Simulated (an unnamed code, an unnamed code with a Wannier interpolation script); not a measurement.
**SnSe (Pnma): what limits a Wannier interpolation of GW**

How do the Wannier model and the GW settings move the interpolated bands of SnSe (Pnma)?

Program: the unnamed code. Level of theory: maximally localised Wannier functions, LDA, plane waves, PAW. Results are calculated unless marked as measured.

The database entry behind the starting cell differs from later determinations by our own check (an axis about 0.9 % long against later determinations), so it need not match the best structure at ambient conditions.

### Step 1. The starting structure

The structure is orthorhombic, space group Pnma (No. 62). Conventional cell: a = 11.420 Å, b = 4.190 Å, c = 4.460 Å, α = 90.00°, β = 90.00°, γ = 90.00°. Nearest to Sn lie 5 Se at 2.69 to 3.32 Å. Nearest to Se lie 5 Sn at 2.69 to 3.32 Å. Farther neighbours and most contacts between anions are not listed.

The cell and positions come from the Crystallography Open Database and are kept as given unless a step says otherwise. The default PAW set here is soft_2. Its files were made with PBE.

### Step 2. Wannier model on 4×8×8

Localised functions give a small Hamiltonian that interpolates between mesh points at no cost.

input.yaml

```yaml
crystal:
  lattice:
    - [11.42, 0.0, 0.0]
    - [0.0, 4.19, 0.0]
    - [0.0, 0.0, 4.46]
  atoms:
    - { symbol: Sn, position: [0.123, 0.25, 0.091] }
    - { symbol: Sn, position: [0.377, 0.75, 0.591] }
    - { symbol: Sn, position: [0.623, 0.25, 0.409] }
    - { symbol: Sn, position: [0.877, 0.75, 0.909] }
    - { symbol: Se, position: [0.357, 0.25, 0.016] }
    - { symbol: Se, position: [0.143, 0.75, 0.516] }
    - { symbol: Se, position: [0.857, 0.25, 0.484] }
    - { symbol: Se, position: [0.643, 0.75, 0.984] }
kpoints:
  mp_grid: { grid: [2, 4, 4] }
hamiltonian:
  xc: lda
scf:
  occupations: { method: fixed }
  n_extra_bands: 113
output:
  wannier:
    kmesh: [4, 8, 8]
    projections:
      - { species: Se, l: p, shell: 4 }
      - { species: Sn, l: s, shell: 5 }
      - { species: Sn, l: p, shell: 5 }
    minimise: true
    write_hr: true
    seedname: w
    conv_tol: 1.0e-07
    max_iter: 4000
    disentanglement:
      window: [0.37, 15.99]
      frozen_window: [0.37, 11.5]
      conv_tol: 1.0e-08
```

Started as:

```bash
dft run input.yaml --threads 3 --pin off --max-ram 92160MiB --backend cuda --events-out ev --progress --plain --runs-dir out --devices 1 --max-vram 13GiB  # rebuilt from the run's record
```

Numbers of over 12 decimals in the logs are rounded to 6 here.

The log of the run:

```text
scf.n_extra_bands = 113 over 60 filled bands (N_el = 120.0): the run solves 173 bands
GPUs: using 1 of 1 available (devices: 1).
Engine: dft, x86_64-unknown-linux-gnu
Pseudopotentials: kind: paw
Pseudopotential: Sn, paw, valence charge 14, recommended cutoff 420 eV (normal), Sn.paw
Pseudopotential: Se, paw, valence charge 16, recommended cutoff 420 eV (normal), Se.paw
Functional definition: SPW92
  exchange = slater_x
  correlation = pw_c
device memory: the entry about to start is reckoned to put 5.2 GiB on a device that reports 49.9 GiB free (of which the cap on the GPU budget leaves the run 13.0 GiB)
GPU FFT provider: cuFFT
GPU libraries: cuBLAS 13.8.2, cuFFT 12.4.0, cuSOLVER 12.3.4
Crystal: 8 atoms, lattice volume = 213.410 Å³
Basis set: ecut = 420 eV, 4163 PW (Γ)
Bands: 173, of which v1, the nominal top of the filled ones, is band 60 counted from 1 (59 counted from 0)
Symmetry: 8 space group operations
Space group: Pnma (ITA 62), of the structure as read, at distance tolerance 6.0e-5 Å
k-points: 18 of 32
Non-local potential: Sn, projectors of the file, l = 0: 2, l = 1: 2, l = 2: 2, l = 3: 2
Non-local potential: Se, projectors of the file, l = 0: 2, l = 1: 2, l = 2: 3, l = 3: 1
PAW form: soft (Blöchl's): semilocal exchange-correlation on the pseudo side does not see the compensation charge
PAW frozen core: Sn, regenerated for the run's functional, and the local potential with it (the file was generated under x = pbe(κ = 0.804, μ = 0.219515), c = pbe(β = 0.066725))
PAW frozen core: Se, regenerated for the run's functional, and the local potential with it (the file was generated under x = pbe(κ = 0.804, μ = 0.219515), c = pbe(β = 0.066725))
PAW one-centre angular grid: Sn, 590 points (default); XC on 64 Gauss nodes
PAW one-centre angular grid: Se, 590 points (default); XC on 64 Gauss nodes
Initial density: superposition of atomic densities (neutral atoms: chi_scale 0, normalization atom), corrected by the library's trained network
Initial wavefunctions: pseudopotential atomic-orbital guess
GPU buffer pool allocated for 72000 grid points (all kernels)
GPU transforms: local potential and band sums: pruned to the plane-wave sphere, on 80×30×30
Functional: x = slater, c = lda
SCF iter   1: F=—  HF=-45054.556156 eV  |F-HF|=—  |Δ(HF+E_count)|=         —  Δρ=5.38e-3  dr2=3.95e-2  ethr=1.77e-3  ⟨swp⟩=4.9  Hψ=10338  notcnv=0  defer=1983
preconditioner: auto → Resta (q_TF=auto, 2.479 Å⁻¹)  ε∞=1.5  [insulator: Δε(μ)=1.043 eV  Ē_g=31.863 eV  n_scr=56 (ndim 8)  ℏωp=22.7 eV  f_vac=0.001  ε∞_Penn≈1.5]
SCF iter   2: F=—  HF=-45054.538518 eV  |F-HF|=—  |Δ(HF+E_count)|=   1.76e-2  Δρ=2.44e-3  dr2=6.02e-3  ethr=3.29e-5  ⟨swp⟩=2.7  Hψ=4029  notcnv=0  defer=1992
SCF iter   3: F=—  HF=-45054.537282 eV  |F-HF|=—  |Δ(HF+E_count)|=   1.24e-3  Δρ=5.34e-4  dr2=8.98e-4  ethr=5.02e-6  ⟨swp⟩=2.0  Hψ=1952  notcnv=0  defer=1992
SCF iter   4: F=—  HF=-45054.537153 eV  |F-HF|=—  |Δ(HF+E_count)|=   1.30e-4  Δρ=1.96e-4  dr2=6.27e-5  ethr=7.48e-7  ⟨swp⟩=2.0  Hψ=2292  notcnv=0  defer=1992
SCF iter   5: F=—  HF=-45054.537011 eV  |F-HF|=—  |Δ(HF+E_count)|=   1.41e-4  Δρ=3.26e-5  dr2=2.25e-6  ethr=5.22e-8  ⟨swp⟩=2.4  Hψ=2150  notcnv=0  defer=1924
SCF iter   6: F=—  HF=-45054.537011 eV  |F-HF|=—  |Δ(HF+E_count)|=   2.30e-7  Δρ=1.10e-5  dr2=2.69e-7  ethr=1.88e-9  ⟨swp⟩=2.0  Hψ=1910  notcnv=0  defer=1924
SCF iter   7: F=-45054.537011 eV  HF=-45054.537011 eV  |F-HF|=1.06e-8  |Δ(HF+E_count)|=   9.07e-9  Δρ=2.76e-6  dr2=1.50e-8  ethr=8.33e-11  ⟨swp⟩=15.9  Hψ=28018  notcnv=0
SCF 1 converged in 7 iterations: F = -45054.537011 eV  dr2 = 1.50e-8
[...]
device memory: the entry about to start is reckoned to put 6.0 GiB (of the 6.3 GiB reckoned in all, the device holds 0.2 GiB already) on a device that reports 50.6 GiB free (of which the cap on the GPU budget leaves the run 12.8 GiB)
NSCF: frozen V_eff on 18 k-points
[...]
device memory: the entry about to start is reckoned to put 5.4 GiB on a device that reports 49.9 GiB free (of which the cap on the GPU budget leaves the run 13.0 GiB)
NSCF: frozen V_eff on 79 k-points
the Wannier pass solved 79 of the 256 points of its mesh, and has the states at the others by symmetry: states obtained by the crystal's operations at points that were solved too leave a residual of 4.41e-13 eV (read by the count's bands and the next), within 1.11e-5 eV
SCF converged after 7 iterations
Free energy (F): -45054.537011 eV
Harris-Foulkes:  -45054.537011 eV  (|F-HF|=1.06e-8)
Internal energy: -45054.537011 eV  (E = F + TS)
E sigma→0 (E₀):  -45054.537011 eV
Fermi energy:    8.360264 eV
--- Per-component energies (eV) ---
  E_band       = -1920.997646
  E_kinetic    = 1222.715148
  E_local      = -13336.103998  (includes V_loc(G=0)·N_el)
  E_nonlocal   = -2470.023678
  E_hartree    = 7001.137385
  E_xc         = -1933.044910
  E_vxc        = -790.687176  (∫ρ·V_xc dr)
  E_paw        = -23276.622810  (= ΣΔE_a)
  E_vpaw       = -549.166279  (= ΣTr[D̂ρ^β])
  E_aug_tail   = -0.002383  (compensation charges beyond the density's cutoff)
  E_ewald      = -12273.160808
  E_core_change = 10.569042  (= ΣΔE_core)
  E_smearing   = -0.000000  (= −TS)
  E_closure    = -0.000000  (closes the sum)
  Σ components = -45054.537011   (vs F -45054.537011, Δ=0.00e0)
--- Band table (eV; the first three rows and the last of 18) ---
  k-point 0: bands = [... 56 lower, 7.1859, 7.4843, 7.9244, 8.1353, 9.4266, 11.5923, 11.7052, 11.7430, ... 109 higher]
  k-point 1: bands = [... 56 lower, 7.4575, 7.5936, 8.0601, 8.3603, 9.7436, 10.0552, 10.7475, 10.7510, ... 109 higher]
  k-point 2: bands = [... 56 lower, 7.8779, 7.8779, 8.3369, 8.3369, 9.8845, 9.8845, 10.2340, 10.2340, ... 109 higher]
  k-point 17: bands = [... 56 lower, 7.1694, 7.1694, 7.1694, 7.1694, 11.2693, 11.2693, 11.2693, 11.2693, ... 109 higher]
Wannier search: line search 1 of at most 4000: gauge-dependent spread (as the search counts it) 15.4552292 Å², largest recent change 2.4e0 Å² and fall left 1.1e-2 Å² against conv_tol 1.0e-7 Å², 0 stops escaped
```

Wall time 44 s (1 × NVIDIA H100 80GB HBM3 (shared by 6 runs) with 3 threads of AMD EPYC 7R13 (Zen 3), shared host); peak memory 1.8 GiB.

This step gave:

- gauge-invariant spread: 67.15 Å²
- diagonal spread: 0.1637 Å²
- off-diagonal spread: 7.660 Å²
- total spread: 74.97 Å²
- least projectability: 0.3575
- localisation steps: 38
- disentanglement steps: 112
- r.m.s. interpolation error: 8.02e-4 eV
- r.m.s. error near the gap: 9.50e-4 eV

Near the gap the model misses directly solved bands by 0.9 meV r.m.s. and by 7 meV at most in the window tested. This tests the starting bands, not the corrections carried with them.

### Step 3. Wannier model on 2×4×4

Edit input.yaml of step 2 so:

```diff
@@ -23,3 +23,3 @@
   wannier:
-    kmesh: [4, 8, 8]
+    kmesh: [2, 4, 4]
     projections:
```

The log of the run:

```text
[...]
GPUs: using 1 of 1 available (devices: 1).
[...]
GPU FFT provider: cuFFT
GPU libraries: cuBLAS 13.8.2, cuFFT 12.4.0, cuSOLVER 12.3.4
Crystal: 8 atoms, lattice volume = 213.410 Å³
Basis set: ecut = 420 eV, 4163 PW (Γ)
Bands: 173, of which v1, the nominal top of the filled ones, is band 60 counted from 1 (59 counted from 0)
Symmetry: 8 space group operations
[...]
k-points: 18 of 32
[...]
GPU buffer pool allocated for 72000 grid points (all kernels)
[...]
SCF iter   1: F=—  HF=-45054.556156 eV  |F-HF|=—  |Δ(HF+E_count)|=         —  Δρ=5.38e-3  dr2=3.95e-2  ethr=1.77e-3  ⟨swp⟩=4.9  Hψ=10338  notcnv=0  defer=1983
[...]
SCF iter   7: F=-45054.537011 eV  HF=-45054.537011 eV  |F-HF|=1.06e-8  |Δ(HF+E_count)|=   9.07e-9  Δρ=2.76e-6  dr2=1.50e-8  ethr=8.33e-11  ⟨swp⟩=15.9  Hψ=28018  notcnv=0
SCF 1 converged in 7 iterations: F = -45054.537011 eV  dr2 = 1.50e-8
[...]
NSCF: frozen V_eff on 18 k-points
[...]
SCF converged after 7 iterations
Free energy (F): -45054.537011 eV
[...]
Internal energy: -45054.537011 eV  (E = F + TS)
E sigma→0 (E₀):  -45054.537011 eV
Fermi energy:    8.360264 eV
[...]
--- Band table (eV; the first three rows and the last of 18) ---
  k-point 0: bands = [... 56 lower, 7.1859, 7.4843, 7.9244, 8.1353, 9.4266, 11.5923, 11.7052, 11.7430, ... 109 higher]
  k-point 1: bands = [... 56 lower, 7.4575, 7.5936, 8.0601, 8.3603, 9.7436, 10.0552, 10.7475, 10.7510, ... 109 higher]
  k-point 2: bands = [... 56 lower, 7.8779, 7.8779, 8.3369, 8.3369, 9.8845, 9.8845, 10.2340, 10.2340, ... 109 higher]
  k-point 17: bands = [... 56 lower, 7.1694, 7.1694, 7.1694, 7.1694, 11.2693, 11.2693, 11.2693, 11.2693, ... 109 higher]
[...]
```

Wall time 9.2 s (1 × NVIDIA H100 80GB HBM3 (shared by 6 runs) with 3 threads); peak memory 1.1 GiB.

This step gave:

| Property | Result |
| --- | --- |
| gauge-invariant spread | 58.67 Å² |
| diagonal spread | 0.1767 Å² |
| off-diagonal spread | 8.512 Å² |
| total spread | 67.36 Å² |
| least projectability | 0.3685 |
| localisation steps | 36 |
| disentanglement steps | 41 |
| r.m.s. interpolation error | 0.01453 eV |
| r.m.s. error near the gap | 0.02031 eV |

Near the gap the model misses directly solved bands by 20.3 meV r.m.s. and by 169 meV at most in the window tested. This tests the starting bands, not the corrections carried with them.

Frozen up to 2.81 eV; above it the model need not follow the bands. The electronic bands at the labelled points (eV, zero at the valence-band top; v1 is the highest filled band, c1 the lowest empty one):

```csv
point,v4,v3,v2,v1,c1,c2,c3,c4
Γ,-1.50,-1.20,-0.76,-0.55,0.74,2.91,3.05,3.10
halfway,-1.79,-1.58,-0.71,-0.57,1.56,2.72,2.83,3.21
X,-1.79,-1.79,-0.62,-0.62,2.62,2.62,2.79,2.79
halfway,-1.57,-1.57,-0.51,-0.51,1.53,1.53,2.35,2.35
S,-1.03,-1.03,-1.03,-1.03,1.34,1.34,1.34,1.34
halfway,-1.10,-1.10,-0.86,-0.86,1.02,1.02,1.42,1.42
Y,-1.04,-1.04,-0.76,-0.76,0.86,0.86,1.31,1.31
halfway,-1.41,-0.86,-0.77,-0.35,0.96,1.14,2.19,2.41
Γ,-1.50,-1.20,-0.76,-0.55,0.74,2.91,3.05,3.10
halfway,-1.23,-1.10,-0.63,-0.33,1.05,1.37,2.06,2.06
Z,-0.81,-0.81,-0.35,-0.35,1.20,1.20,1.54,1.54
halfway,-0.66,-0.66,-0.31,-0.31,1.13,1.13,1.58,1.58
U,-0.55,-0.55,-0.34,-0.34,1.21,1.21,1.53,1.53
halfway,-1.75,-1.75,-1.14,-1.14,2.42,2.42,2.98,2.98
R,-1.52,-1.52,-1.52,-1.52,2.58,2.58,2.58,2.58
halfway,-1.96,-1.96,-1.44,-1.44,2.68,2.68,2.88,2.88
T,-2.24,-2.24,-1.51,-1.51,2.81,2.81,3.08,3.08
halfway,-1.50,-1.50,-0.94,-0.94,1.54,1.54,2.91,2.91
Z,-0.81,-0.81,-0.35,-0.35,1.20,1.20,1.54,1.54
jump to X,-1.79,-1.79,-0.62,-0.62,2.62,2.62,2.79,2.79
halfway,-1.28,-1.28,-0.64,-0.64,1.89,1.89,2.40,2.40
U,-0.55,-0.55,-0.34,-0.34,1.21,1.21,1.53,1.53
jump to Y,-1.04,-1.04,-0.76,-0.76,0.86,0.86,1.31,1.31
halfway,-1.97,-1.97,-0.96,-0.96,1.37,1.37,2.79,2.79
T,-2.24,-2.24,-1.51,-1.51,2.81,2.81,3.08,3.08
jump to S,-1.03,-1.03,-1.03,-1.03,1.34,1.34,1.34,1.34
```

The same for Kohn-Sham, solved directly:

```csv
point,v4,v3,v2,v1,c1,c2,c3,c4
Γ,-1.50,-1.20,-0.76,-0.55,0.74,2.90,3.02,3.05
X,-1.79,-1.79,-0.62,-0.62,2.62,2.62,2.79,2.79
S,-1.03,-1.03,-1.03,-1.03,1.34,1.34,1.34,1.34
Y,-1.04,-1.04,-0.76,-0.76,0.86,0.86,1.31,1.31
Γ,-1.50,-1.20,-0.76,-0.55,0.74,2.90,3.02,3.05
Z,-0.81,-0.81,-0.35,-0.35,1.20,1.20,1.54,1.54
U,-0.55,-0.55,-0.34,-0.34,1.21,1.21,1.53,1.53
R,-1.52,-1.52,-1.52,-1.52,2.58,2.58,2.58,2.58
T,-2.24,-2.24,-1.51,-1.51,2.81,2.81,3.08,3.08
Z,-0.81,-0.81,-0.35,-0.35,1.20,1.20,1.54,1.54
X,-1.79,-1.79,-0.62,-0.62,2.62,2.62,2.79,2.79
U,-0.55,-0.55,-0.34,-0.34,1.21,1.21,1.53,1.53
Y,-1.04,-1.04,-0.76,-0.76,0.86,0.86,1.31,1.31
T,-2.24,-2.24,-1.51,-1.51,2.81,2.81,3.08,3.08
```

(Part 1 of 2 ends here.)

[Paths, hosts, dates, memory and timing lines, banners, echoed tables and standing remarks are left out of the program output.]

[Logs are printed without paths, hosts, clocks, repeated set-up lines and the standing remarks that a program may print on its own settings, such as how far it seeks lower states.]

[Runs of the session that timed out or met a known fault of the program may be left out.]

[Hosts, paths, dates, database ids (printed as entryN), source tags and the programs' standing remarks are cut or masked in the printed files.]
